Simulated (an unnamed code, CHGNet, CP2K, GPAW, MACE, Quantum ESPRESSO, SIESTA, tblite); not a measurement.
# I-4 (COD entry) Al2CdS4, size series (56 atoms) in CP2K, part 2 of 4

How do the settings of CP2K change the result for I-4 (COD entry) Al2CdS4, size series (56 atoms)? A plane-wave run serves as the yardstick.

Program: CP2K 2026.2; the method stands at each step. Banners, paths, timers and routine set-up lines are dropped from the logs unmarked, and long logs keep their key lines alone; longer cuts are marked.

So far. Step 2 (PBE, DZVP-MOLOPT-SR, 350/50 Ry, diagonalisation): Forces lie 5.6 % from the reference's. Step 3 (GFN1-xTB, diagonalisation): Against the first run (5.6 %), the force difference from the reference is 53 % (72 SCF steps against 17); the model has changed, so this is no error of the program alone.

## 4. PBE, TZV2P-UZH, 350/50 Ry, diagonalisation

Method: Kohn-Sham DFT, PBE, GTH-PBE pseudopotentials, Gaussian and plane waves, TZV2P-MOLOPT (UZH set), diagonalisation.

The input, input.inp:

```
&GLOBAL
  PROJECT cell
  RUN_TYPE ENERGY_FORCE
  PRINT_LEVEL LOW
&END GLOBAL
&FORCE_EVAL
  METHOD QS
  STRESS_TENSOR ANALYTICAL
  &DFT
    BASIS_SET_FILE_NAME BASIS_MOLOPT_UZH
    POTENTIAL_FILE_NAME POTENTIAL_UZH
    &MGRID
      CUTOFF 350
      REL_CUTOFF 50
    &END MGRID
    &QS
      EPS_DEFAULT 1.0E-12
    &END QS
    &SCF
      SCF_GUESS ATOMIC
      EPS_SCF 1.0E-06
      MAX_SCF 200
      ADDED_MOS 30
      &DIAGONALIZATION
        ALGORITHM STANDARD
      &END DIAGONALIZATION
      &SMEAR ON
        METHOD FERMI_DIRAC
        ELECTRONIC_TEMPERATURE [K] 580
      &END SMEAR
      &MIXING
        METHOD BROYDEN_MIXING
        ALPHA 0.15
        NBROYDEN 8
      &END MIXING
      &PRINT
        &RESTART OFF
        &END RESTART
      &END PRINT
    &END SCF
    &XC
      &XC_FUNCTIONAL PBE
      &END XC_FUNCTIONAL
    &END XC
    &PRINT
      &MULLIKEN ON
      &END MULLIKEN
      &LOWDIN ON
      &END LOWDIN
      &MO ON
        EIGENVALUES T
        OCCUPATION_NUMBERS T
        MO_INDEX_RANGE 157 180
        &EACH
          QS_SCF 0
        &END EACH
        ADD_LAST NUMERIC
      &END MO
    &END PRINT
  &END DFT
  &SUBSYS
    &CELL
      A 11.12800 0.00000 0.00000
      B 0.00000 11.12800 0.00000
      C 0.00000 0.00000 10.32000
    &END CELL
    &COORD
[... 56 atom lines left out: the same atoms as in the first run ...]
    &END COORD
    &KIND Al
      BASIS_SET TZV2P-MOLOPT-PBE-GTH-q3
      POTENTIAL GTH-PBE-q3
    &END KIND
    &KIND Cd
      BASIS_SET TZV2P-MOLOPT-PBE-GTH-q12
      POTENTIAL GTH-PBE-q12
    &END KIND
    &KIND S
      BASIS_SET TZV2P-MOLOPT-PBE-GTH-q6
      POTENTIAL GTH-PBE-q6
    &END KIND
  &END SUBSYS
  &PRINT
    &FORCES ON
    &END FORCES
    &STRESS_TENSOR ON
    &END STRESS_TENSOR
  &END PRINT
&END FORCE_EVAL
```

The run is started by

```console
$ OMP_NUM_THREADS=1 mpirun -np 4 cp2k.psmp -i input.inp > output.txt
```

Numbers of over 12 decimals in the logs are rounded to 6 here.

The log of the run:

```text
CP2K| version string:                                       CP2K version 2026.2
 CP2K| Input file name                                                 input.inp
 GLOBAL| Basis set file name                                    BASIS_MOLOPT_UZH
 GLOBAL| Potential file name                                       POTENTIAL_UZH
 GLOBAL| Run type                                                   ENERGY_FORCE
 GLOBAL| Total number of message passing processes                             4
 GLOBAL| Number of threads for this process                                    1
 TOTAL NUMBERS AND MAXIMUM NUMBERS
  Total number of            - Atomic kinds:                                   3
                             - Atoms:                                         56
[... lines left out ...]
                        Smear method:                                FERMI_DIRAC
[... lines left out ...]
 Number of electrons:                                                        336
[... lines left out ...]
  Step     Update method    Convergence         Total energy    Change
[... lines left out ...]
  *** SCF run converged in    17 steps ***
[... lines left out ...]
  Fermi energy:                                                 0.151600
  Total energy:                                              -730.211900
  Total energy (extrapolated to T->0):                       -730.211900
[... lines left out ...]
 MO| E(Fermi):            0.151600 a.u.          4.125252 eV
[... lines left out ...]
       1     Al       1          2.433332                              0.566668
       2     Al       1          2.441658                              0.558342
       3     Al       1          2.389395                              0.610605
[...]
# Total charge                            336.000000                 -0.000000
 !-----------------------------------------------------------------------------!
 LOWDIN POPULATION ANALYSIS
 #  Atom  Element  Kind  Atomic population                           Net charge
[...]
55     S        3          5.312844                              0.687156
      56     S        3          5.281191                              0.718809
 # Total charge                            336.000000                 -0.000000
 ENERGY| Total FORCE_EVAL ( QS ) energy [hartree]           -730.211913
 FORCES| Atomic forces [hartree/bohr]
 FORCES|   Atom     x               y               z               |f|
 FORCES|      1 -2.06884218E-02 -1.27514824E-02 -1.36709347E-02   2.78837866E-02
 FORCES|      2 -1.44391034E-02  1.26467403E-02 -2.81127701E-04   1.91965304E-02
 FORCES|      3 -3.87166173E-03 -1.60694170E-02  3.66025372E-03   1.69296599E-02
[...]
FORCES|     55  1.63572669E-03  3.60030359E-02 -4.22121973E-03   3.62865387E-02
 FORCES|     56 -4.44093595E-03 -2.13596043E-02 -2.10037582E-02   3.02838648E-02
 FORCES| Sum    -3.63300892E-04  9.09353868E-07 -3.76015173E-04
 FORCES| Total atomic force                                       5.22853493E-04
 STRESS| Analytical stress tensor [bar]
 STRESS|                        x                   y                   z
 STRESS|      x        6.00860778477E+03   6.73069110246E+03  -1.29328439469E+03
 STRESS|      y        6.73069110246E+03   7.70821078578E+03   6.01086576481E+03
 STRESS|      z       -1.29328439469E+03   6.01086576481E+03   2.02836157210E+04
 STRESS| 1/3 Trace                                             1.13334780972E+04
```

Compared with the plane-wave run:

| Item | Value |
| --- | --- |
| r.m.s. force component | 1.279 eV/Å |
| r.m.s. difference of force components | 35.06 meV/Å |
| longest difference of force vectors | 120.3 meV/Å |
| force difference over r.m.s. force | 2.768 % |
| slope of forces against the reference's | 1.01 |
| correlation of force components | 0.9997 |
| gap (highest filled to lowest empty level) | 2.16 eV |
| gap difference | -0.0096 eV |
| pressure | 1.133 GPa |
| pressure difference | 0.0606 GPa |

Against the first run (5.6 %), the force difference from the reference is 2.8 %, with 1720 basis functions against 824; this set comes with other potentials too, so the change isn't the basis's alone.

## 5. PBE, SZV-MOLOPT-SR, 350/50 Ry, diagonalisation

Method: Kohn-Sham DFT, PBE, GTH-PBE pseudopotentials, Gaussian and plane waves, SZV-MOLOPT-SR-GTH, diagonalisation.

Edit input.inp of step 4 so:

```diff
@@ -9,4 +9,4 @@
   &DFT
-    BASIS_SET_FILE_NAME BASIS_MOLOPT_UZH
-    POTENTIAL_FILE_NAME POTENTIAL_UZH
+    BASIS_SET_FILE_NAME BASIS_MOLOPT
+    POTENTIAL_FILE_NAME GTH_POTENTIALS
     &MGRID
@@ -22,3 +22,3 @@
       MAX_SCF 200
-      ADDED_MOS 30
+      ADDED_MOS 28
       &DIAGONALIZATION
@@ -67,6 +67,31 @@
     &COORD
-[... 56 atom lines left out: the same atoms as in the first run ...]
+      SCALED
+      Al 0.00872 0.25071 0.25284
+      Al 0.24665 0.00040 0.74799
+      Al 0.01160 0.00698 0.99187
+      Al 0.24722 0.25554 0.48837
+      Cd 0.25097 0.25335 0.99457
+      Cd 0.99939 0.99452 0.50266
+      S 0.13951 0.11662 0.12593
+      S 0.38150 0.38727 0.12199
+      S 0.12369 0.38496 0.86540
+      S 0.36359 0.12634 0.86974
+      S 0.36264 0.36960 0.61847
+      S 0.11499 0.13443 0.60983
+      S 0.37523 0.12925 0.37167
+      S 0.13010 0.37140 0.36176
+      Al 0.00158 0.75243 0.25145
+      Al 0.24101 0.48798 0.75459
+      Al 0.00566 0.50116 0.01235
+      Al 0.26133 0.76829 0.49802
+      Cd 0.25699 0.75100 0.01134
+      Cd 0.99838 0.49261 0.50603
+[... 32 atom lines left out ...]
+      S 0.88075 0.85474 0.62214
+      S 0.62473 0.63570 0.62062
+      S 0.86511 0.61835 0.35976
+      S 0.63138 0.87205 0.37138
     &END COORD
     &KIND Al
-      BASIS_SET TZV2P-MOLOPT-PBE-GTH-q3
+      BASIS_SET SZV-MOLOPT-SR-GTH-q3
       POTENTIAL GTH-PBE-q3
@@ -74,3 +99,3 @@
     &KIND Cd
-      BASIS_SET TZV2P-MOLOPT-PBE-GTH-q12
+      BASIS_SET SZV-MOLOPT-SR-GTH-q12
       POTENTIAL GTH-PBE-q12
@@ -78,3 +103,3 @@
     &KIND S
-      BASIS_SET TZV2P-MOLOPT-PBE-GTH-q6
+      BASIS_SET SZV-MOLOPT-SR-GTH-q6
       POTENTIAL GTH-PBE-q6
```

The run is started by

```console
$ OMP_NUM_THREADS=1 cp2k.psmp -i input.inp > output.txt
```

The log of the run:

```text
CP2K| version string:                                       CP2K version 2026.2
 CP2K| Input file name                                                 input.inp
 GLOBAL| Basis set file name                                        BASIS_MOLOPT
 GLOBAL| Potential file name                                      GTH_POTENTIALS
 GLOBAL| Run type                                                   ENERGY_FORCE
 GLOBAL| Total number of message passing processes                             1
 GLOBAL| Number of threads for this process                                    1
[... lines left out ...]
                        Smear method:                                FERMI_DIRAC
[... lines left out ...]
 Number of electrons:                                                        336
[... lines left out ...]
  Step     Update method    Convergence         Total energy    Change
[... lines left out ...]
  *** SCF run converged in    19 steps ***
[... lines left out ...]
  Fermi energy:                                                 0.213527
  Total energy:                                              -726.117923
  Total energy (extrapolated to T->0):                       -726.117923
[... lines left out ...]
 MO| E(Fermi):            0.213527 a.u.          5.810372 eV
[... lines left out ...]
      55     S        3          5.688499                              0.311501
      56     S        3          5.683727                              0.316273
 # Total charge                            336.000000                 -0.000000
 ENERGY| Total FORCE_EVAL ( QS ) energy [hartree]           -726.117901
 FORCES| Atomic forces [hartree/bohr]
 FORCES|   Atom     x               y               z               |f|
 FORCES|      1 -2.91571534E-02 -2.30310112E-02 -1.97793820E-02   4.20926481E-02
 FORCES|      2 -1.88820852E-02  2.36273368E-02 -4.58301253E-03   3.05906553E-02
 FORCES|      3 -9.52852786E-03 -2.12236879E-02  6.05113215E-03   2.40385934E-02
[...]
FORCES|     55  3.57183080E-03  3.33984362E-02 -3.25266378E-03   3.37460121E-02
 FORCES|     56 -1.37194748E-02 -1.79559796E-02 -2.63212002E-02   3.46907303E-02
 FORCES| Sum    -3.65974403E-04  6.97397065E-06 -3.85298358E-04
 FORCES| Total atomic force                                       5.31451526E-04
 STRESS| Analytical stress tensor [bar]
 STRESS|                        x                   y                   z
 STRESS|      x        1.80960714432E+04   9.14709825716E+03  -6.89850382194E+01
 STRESS|      y        9.14709825716E+03   1.85340239403E+04   1.01776514047E+04
 STRESS|      z       -6.89850382194E+01   1.01776514047E+04   3.76508252419E+04
 STRESS| 1/3 Trace                                             2.47603068751E+04
```

Against the reference:

```yaml
r_m_s_force_component: 1.501 eV/Å
r_m_s_difference_of_force_components: 308.9 meV/Å
longest_difference_of_force_vectors: 1053 meV/Å
force_difference_over_r_m_s_force: 24.39 %
slope_of_forces_against_the_reference_s: 1.172
correlation_of_force_components: 0.9893
spacing_of_highest_filled_and_lowest_empty_level: 1.731 eV
gap_difference: -0.4388 eV
pressure: 2.476 GPa
pressure_difference: 1.403 GPa
```

This is a coarse setting, run to see what it loses.

Against the first run (5.6 %), the force difference from the reference is 24 %, with 264 basis functions against 824: the smaller basis costs accuracy.

## 6. PBE+D4, DZVP-MOLOPT-SR, 350/50 Ry, diagonalisation

Method: Kohn-Sham DFT, PBE+D4, GTH-PBE pseudopotentials, Gaussian and plane waves, DZVP-MOLOPT-SR-GTH, diagonalisation.

Edit input.inp of step 5 so:

```diff
@@ -22,3 +22,3 @@
       MAX_SCF 200
-      ADDED_MOS 28
+      ADDED_MOS 30
       &DIAGONALIZATION
@@ -43,2 +43,9 @@
       &END XC_FUNCTIONAL
+      &VDW_POTENTIAL
+        POTENTIAL_TYPE PAIR_POTENTIAL
+        &PAIR_POTENTIAL
+          TYPE DFTD4
+          REFERENCE_FUNCTIONAL PBE
+        &END PAIR_POTENTIAL
+      &END VDW_POTENTIAL
     &END XC
@@ -71,3 +78,3 @@
     &KIND Al
-      BASIS_SET SZV-MOLOPT-SR-GTH-q3
+      BASIS_SET DZVP-MOLOPT-SR-GTH-q3
       POTENTIAL GTH-PBE-q3
@@ -75,3 +82,3 @@
     &KIND Cd
-      BASIS_SET SZV-MOLOPT-SR-GTH-q12
+      BASIS_SET DZVP-MOLOPT-SR-GTH-q12
       POTENTIAL GTH-PBE-q12
@@ -79,3 +86,3 @@
     &KIND S
-      BASIS_SET SZV-MOLOPT-SR-GTH-q6
+      BASIS_SET DZVP-MOLOPT-SR-GTH-q6
       POTENTIAL GTH-PBE-q6
```

The run is started by

```console
$ OMP_NUM_THREADS=2 cp2k.psmp -i input.inp > output.txt
```

The log of the run:

```text
CP2K| version string:                                       CP2K version 2026.2
 CP2K| Input file name                                                 input.inp
 GLOBAL| Basis set file name                                        BASIS_MOLOPT
 GLOBAL| Potential file name                                      GTH_POTENTIALS
[... lines left out ...]
 Number of electrons:                                                        336
[... lines left out ...]
  Step     Update method    Convergence         Total energy    Change
[... lines left out ...]
  *** SCF run converged in    17 steps ***
[... lines left out ...]
  Fermi energy:                                                 0.153402
  Total energy:                                              -730.591715
  Total energy (extrapolated to T->0):                       -730.591715
[... lines left out ...]
 MO| E(Fermi):            0.153402 a.u.          4.174274 eV
[... lines left out ...]
 ENERGY| Total FORCE_EVAL ( QS ) energy [hartree]           -730.591725
[... lines left out ...]
 FORCES|      1 -2.10911363E-02 -1.30737380E-02 -1.37153835E-02   2.83526083E-02
 FORCES|      2 -1.47513370E-02  1.24856143E-02 -1.68911853E-04   1.93266924E-02
 FORCES|      3 -3.86104862E-03 -1.63262268E-02  3.55989346E-03   1.71501085E-02
[...]
FORCES|     55  5.70073678E-04  3.67067178E-02 -5.25996270E-03   3.70860529E-02
 FORCES|     56 -3.45095873E-03 -2.17231747E-02 -2.23684672E-02   3.13712250E-02
 FORCES| Sum    -3.62358625E-04  3.54580785E-06 -3.79312872E-04
 FORCES| Total atomic force                                       5.24589936E-04
 STRESS| Analytical stress tensor [bar]
 STRESS|                        x                   y                   z
 STRESS|      x       -1.26472993691E+04   6.87597058406E+03  -1.45673792556E+03
 STRESS|      y        6.87597058406E+03  -1.09656351540E+04   6.02914746011E+03
 STRESS|      z       -1.45673792556E+03   6.02914746011E+03   1.98823221727E+03
 STRESS| 1/3 Trace                                            -7.20823410194E+03
```

Numbers from this run, and their distance from the reference:

| Item | Value |
| --- | --- |
| r.m.s. force component | 1.312 eV/Å |
| r.m.s. difference of force components | 73.1 meV/Å |
| longest difference of force vectors | 264.6 meV/Å |
| force difference over r.m.s. force | 5.771 % |
| slope of forces against the reference's | 1.035 |
| correlation of force components | 0.999 |
| gap (highest filled to lowest empty level) | 2.115 eV |
| gap difference | -0.0546 eV |
| pressure | -0.7208 GPa |
| pressure difference | -1.794 GPa |

Against the first run (5.6 %), the force difference from the reference is 5.8 %; the model has changed, so this is no error of the program alone.

## 7. PBE, DZVP-MOLOPT-SR, 350/30 Ry, diagonalisation

Method: Kohn-Sham DFT, PBE, GTH-PBE pseudopotentials, Gaussian and plane waves, DZVP-MOLOPT-SR-GTH, diagonalisation.

Edit input.inp of step 6 so:

```diff
@@ -13,3 +13,3 @@
       CUTOFF 350
-      REL_CUTOFF 50
+      REL_CUTOFF 30
     &END MGRID
@@ -43,9 +43,2 @@
       &END XC_FUNCTIONAL
-      &VDW_POTENTIAL
-        POTENTIAL_TYPE PAIR_POTENTIAL
-        &PAIR_POTENTIAL
-          TYPE DFTD4
-          REFERENCE_FUNCTIONAL PBE
-        &END PAIR_POTENTIAL
-      &END VDW_POTENTIAL
     &END XC
```

The log of the run:

```text
CP2K| version string:                                       CP2K version 2026.2
 CP2K| Input file name                                                 input.inp
 GLOBAL| Basis set file name                                        BASIS_MOLOPT
 GLOBAL| Potential file name                                      GTH_POTENTIALS
 GLOBAL| Run type                                                   ENERGY_FORCE
 GLOBAL| Total number of message passing processes                             1
 GLOBAL| Number of threads for this process                                    2
[... lines left out ...]
                        Smear method:                                FERMI_DIRAC
[... lines left out ...]
 Number of electrons:                                                        336
[... lines left out ...]
  Step     Update method    Convergence         Total energy    Change
[... lines left out ...]
  *** SCF run converged in    17 steps ***
[... lines left out ...]
  Fermi energy:                                                 0.153403
  Total energy:                                              -729.990644
  Total energy (extrapolated to T->0):                       -729.990644
[... lines left out ...]
 MO| E(Fermi):            0.153403 a.u.          4.174321 eV
[... lines left out ...]
      55     S        3          5.491407                              0.508593
      56     S        3          5.476547                              0.523453
 # Total charge                            336.000000                 -0.000000
 ENERGY| Total FORCE_EVAL ( QS ) energy [hartree]           -729.990653
 FORCES| Atomic forces [hartree/bohr]
 FORCES|   Atom     x               y               z               |f|
 FORCES|      1 -2.11138748E-02 -1.30712263E-02 -1.37138744E-02   2.83676403E-02
 FORCES|      2 -1.47477316E-02  1.24700496E-02 -1.86734207E-04   1.93140517E-02
 FORCES|      3 -3.93410459E-03 -1.63178000E-02  3.52022019E-03   1.71505022E-02
[...]
FORCES|     55  7.25857504E-04  3.68516232E-02 -5.18448356E-03   3.72216049E-02
 FORCES|     56 -3.60481097E-03 -2.18832453E-02 -2.22857111E-02   3.14408016E-02
 FORCES| Sum    -1.73672516E-04  1.59256349E-04 -4.09959238E-04
 FORCES| Total atomic force                                       4.72854422E-04
 STRESS| Analytical stress tensor [bar]
 STRESS|                        x                   y                   z
 STRESS|      x        9.43109991562E+03   6.86999019159E+03  -1.43302881394E+03
 STRESS|      y        6.86999019159E+03   1.11523091281E+04   6.00887817670E+03
 STRESS|      z       -1.43302881394E+03   6.00887817670E+03   2.40420470859E+04
 STRESS| 1/3 Trace                                             1.48751520432E+04
```

Numbers from this run, and their distance from the reference:

```yaml
r_m_s_force_component: 1.313 eV/Å
r_m_s_difference_of_force_components: 71.39 meV/Å
longest_difference_of_force_vectors: 257.5 meV/Å
force_difference_over_r_m_s_force: 5.636 %
slope_of_forces_against_the_reference_s: 1.035
correlation_of_force_components: 0.9991
spacing_of_highest_filled_and_lowest_empty_level: 2.115 eV
gap_difference: -0.0545 eV
pressure: 1.488 GPa
pressure_difference: 0.4148 GPa
energy_less_the_same_level_run_s: -0.0565 meV/atom
r_m_s_force_difference_from_the_same_level_run: 1.443 meV/Å
```

This is a coarse setting, run to see what it loses.

Against the first run (5.6 %), the force difference from the reference is 5.6 %: the change moves forces by 1.4 meV/Å r.m.s., so most of the difference comes from elsewhere.

[end of part 2 of 4]

[Also dropped from logs without a mark: logging warnings of Python, and SIESTA's first energy breakdown and zero terms.]

[Logs are printed without paths, hosts, clocks, repeated set-up lines and the standing remarks that a program may print on its own settings, such as how far it seeks lower states.]

[Hosts, paths, dates, database ids (printed as entryN), source tags and the programs' standing remarks are cut or masked in the printed files.]

[This study's Quantum ESPRESSO runs used version 7.5.]
